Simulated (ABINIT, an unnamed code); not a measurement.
# How the form of the self-energy moves the gap of ZrSe2 (P-3m1), part 2 of 2

How much does the gap of ZrSe2 (P-3m1) depend on the approximation to the self-energy?

ABINIT 10.8.3; PBE and many-body steps on it, plane waves. Known limits of the many-body steps: not at the basis limit; mesh may overstate the screening; no spin-orbit coupling; coarse k mesh.

So far. Step 4 (G0W0, Godby-Needs plasmon pole): The gap on the mesh goes from 0.47 eV to 1.04 eV, a correction of +0.57 eV. Step 5 (G0W0, von der Linden-Horsch plasmon pole): Against G0W0 in ABINIT (3×3×2 mesh, 227 bands, screening to 176.9 eV, Godby-Needs plasmon pole), the gap moves by +0.104 eV.

### Step 6. G0W0, Engel-Farid plasmon pole

Level of this step: G0W0 on PBE, plane waves, norm-conserving pseudopotentials (ABINIT).

File run.abi:

```
acell 3*1.0 Angstrom
rprim 
  3.765999999623 0.000000000087 0.000000000000
  -1.882999999887 3.261451670282 0.000000000000
  0.000000000000 0.000000000000 6.150000000000
ntypat 2
znucl 40 34
natom 3
typat 1 2 2
xred 
  -0.000000000000 -0.000000000000 0.000000000000
  0.666666666667 0.333333333333 0.741954167904
  0.333333333333 0.666666666667 0.258045832096
pp_dirpath "pseudos"
pseudos "Zr.upf, Se.upf"
ecut 48
ngkpt 3 3 2
nshiftk 1
shiftk 0 0 0
kptopt 1
chksymbreak 0
istwfk *1
occopt 1
irdwfk 1
optdriver 4
nband 227
gwcalctyp 0
ecutsigx 48
symsigma 1
nkptgw 2
kptgw 
  0.0000000000 0.0000000000 0.0000000000
  0.3333333333 0.0000000000 0.5000000000
bdgw 
  28 32
  29 32
ecuteps 6.5
irdscr 1
ppmodel 4
indata_prefix "in"
outdata_prefix "out"
tmpdata_prefix "tmp"
```

Command:

```console
$ OMP_NUM_THREADS=1 mpirun -n 8 abinit run.abi > log
```

Numbers of over 12 decimals in the logs are rounded to 6 here.

What it wrote:

```text
.Version 10.8.3 of ABINIT. v10.8.2 released Aug 2026.

 Symmetries : space group P-3 m 1 (#164); Bravais hP (primitive hexag.)
[... echo of the input left out ...]
== DATASET  1 ==================================================================
-   mpi_nproc: 8, omp_nthreads: 1 (-1 if OMP is not activated)

--- !DatasetInfo
iteration_state: {dtset: 1, }
dimensions: {natom: 3, nkpt: 6, mband: 227, nsppol: 1, nspinor: 1, nspden: 1, mpw: 8104, }
cutoff_energies: {ecut:  48.0, pawecutdg:  -1.0, }
[...]
Band     E0 <VxcDFT>   SigX SigC(E0)      Z dSigC/dE  Sig(E)    E-E0       E
[...]
31   6.748 -13.119  -8.209  -4.701   0.791  -0.265 -12.954   0.165   6.912
       32   8.670 -14.961  -8.756  -5.703   0.775  -0.290 -14.572   0.390   9.059

== END DATASET(S) ==============================================================
================================================================================

 -outvars: echo values of variables after computation  --------
           etotal      0.0000000000E+00
            nband         227
             nkpt           6
          spgroup         164
 [... the other variables as echoed above ...]

 Calculation completed.
```

Numbers from this step:

```yaml
g0w0_gap_on_the_points_computed: 1.135 eV
starting_gap_on_the_mesh: 0.4748 eV
k_of_the_valence_top: 0, 0, 0
k_of_the_conduction_bottom: 0.3333, 0, 0.5
least_direct_g0w0_gap_on_the_computed_points: 1.855 eV
```

Against G0W0 in ABINIT (3×3×2 mesh, 227 bands, screening to 176.9 eV, Godby-Needs plasmon pole), the gap moves by +0.090 eV.

### Step 7. One-shot Hartree-Fock

This step: one-shot Hartree-Fock on PBE, plane waves, norm-conserving pseudopotentials.

Changes to run.abi since step 6:

```diff
@@ -25,4 +25,4 @@
 optdriver 4
-nband 227
-gwcalctyp 0
+nband 34
+gwcalctyp 5
 ecutsigx 48
@@ -36,5 +36,4 @@
   29 32
-ecuteps 6.5
-irdscr 1
-ppmodel 4
+ixc_sigma 40
+fftgw 31
 indata_prefix "in"
```

What it wrote:

```text
.Version 10.8.3 of ABINIT. v10.8.2 released Aug 2026.

 Symmetries : space group P-3 m 1 (#164); Bravais hP (primitive hexag.)
[... echo of the input left out ...]
== DATASET  1 ==================================================================
-   mpi_nproc: 8, omp_nthreads: 1 (-1 if OMP is not activated)

--- !DatasetInfo
iteration_state: {dtset: 1, }
dimensions: {natom: 3, nkpt: 6, mband: 34, nsppol: 1, nspinor: 1, nspden: 1, mpw: 8104, }
cutoff_energies: {ecut:  48.0, pawecutdg:  -1.0, }
[...]
Band     E0 <VxcDFT>   SigX SigC(E0)      Z dSigC/dE  Sig(E)    E-E0       E
[...]
31   6.748 -13.119  -8.209   0.000   1.000   0.000  -8.209   4.909  11.657
       32   8.670 -14.961  -8.756   0.000   1.000   0.000  -8.756   6.205  14.875

== END DATASET(S) ==============================================================
================================================================================

 -outvars: echo values of variables after computation  --------
           etotal      0.0000000000E+00
            nband          34
             nkpt           6
          spgroup         164
 [... the other variables as echoed above ...]

 Calculation completed.
```

Numbers from this step:

```yaml
quasiparticle_gap_on_the_points_computed: 7.105 eV
starting_gap_on_the_mesh: 0.4748 eV
k_of_the_valence_top: 0, 0, 0
k_of_the_conduction_bottom: 0.3333, 0, 0.5
least_direct_quasiparticle_gap_on_the_computed_points: 8.482 eV
```

Against G0W0 in ABINIT (3×3×2 mesh, 227 bands, screening to 176.9 eV, Godby-Needs plasmon pole), the gap moves by +6.060 eV.

### Step 8. Side by side

```
                                     run   mesh  bands  screening cutoff (eV)  DFT gap (eV)  gap on the mesh (eV)  direct (eV)  ε∞ used
          G0W0, Godby-Needs plasmon pole  3×3×2    227                  176.9         0.475                 1.045        1.752    33.23
G0W0, von der Linden-Horsch plasmon pole  3×3×2    227                  176.9         0.475                 1.149        1.918    33.23
          G0W0, Engel-Farid plasmon pole  3×3×2    227                  176.9         0.475                 1.135        1.855    33.23
                   one-shot Hartree-Fock  3×3×2      -                      -         0.475                 7.105        8.482        -
```

### Step 9. Results

* G0W0, Godby-Needs plasmon pole: 1.045 eV
* G0W0, von der Linden-Horsch plasmon pole: 1.149 eV
* G0W0, Engel-Farid plasmon pole: 1.135 eV
* one-shot Hartree-Fock: 7.105 eV
* known limits: not at the basis limit; mesh may overstate the screening; no spin-orbit coupling; coarse k mesh

In words: G0W0, von der Linden-Horsch plasmon pole: +0.104 eV against G0W0, Godby-Needs plasmon pole. G0W0, Engel-Farid plasmon pole: +0.090 eV against G0W0, Godby-Needs plasmon pole. One-shot Hartree-Fock: +6.060 eV against G0W0, Godby-Needs plasmon pole. Bare exchange alone opens the gap to 7.11 eV; against G0W0, correlation takes back 6.06 eV. Against experiment, by G0W0, Godby-Needs plasmon pole: the gap of 1.04 eV lies −0.16 eV from the measured 1.2 eV (indirect, quoted 2022). These are gaps on the mesh, at modest bands and cutoff. The calculation has static nuclei and no excitons; a measured gap holds zero-point and thermal motion, which mostly lowers it. Bands and cutoff are finite, so the gap is not at the basis limit. The miss can reach some tenths of an eV and take either sign; the mesh is an error of its own. In the G0W0 runs levels were corrected at 2 k points alone, so a gap called «on the mesh» is the least over those, and an edge elsewhere would be missed. A denser mesh or path gives a starting gap of 0.19 eV: the GW mesh misses a band edge, so its gaps are not the fundamental one. The 3×3×2 mesh is coarse for this cell, which bears on the long-range parts of exchange and screening. For the PBE start: The RPA ε∞ on this mesh reaches over 25; with a narrow direct gap a coarse mesh can overstate it, and the correction is then too small. The many-body steps are scalar-relativistic: spin-orbit coupling is not in them.

[Paths, hosts, dates, memory and timing lines, banners, echoed tables and standing remarks are left out of the program output.]

[Logs are printed without paths, hosts, clocks, repeated set-up lines and the standing remarks that a program may print on its own settings, such as how far it seeks lower states.]

[Runs of the session that timed out or met a known fault of the program may be left out.]

[Hosts, paths, dates, database ids (printed as entryN), source tags and the programs' standing remarks are cut or masked in the printed files.]

[G0W0 gaps are taken among the corrected bands and points alone; a level outside them can change the order at an edge.]

[Where the unnamed code stands beside ABINIT at settings called matched, ABINIT's density can come from a denser mesh and the files from another edition; pairs whose starting gaps differed by over 0.03 eV were left out, so agreement reads better than it is.]
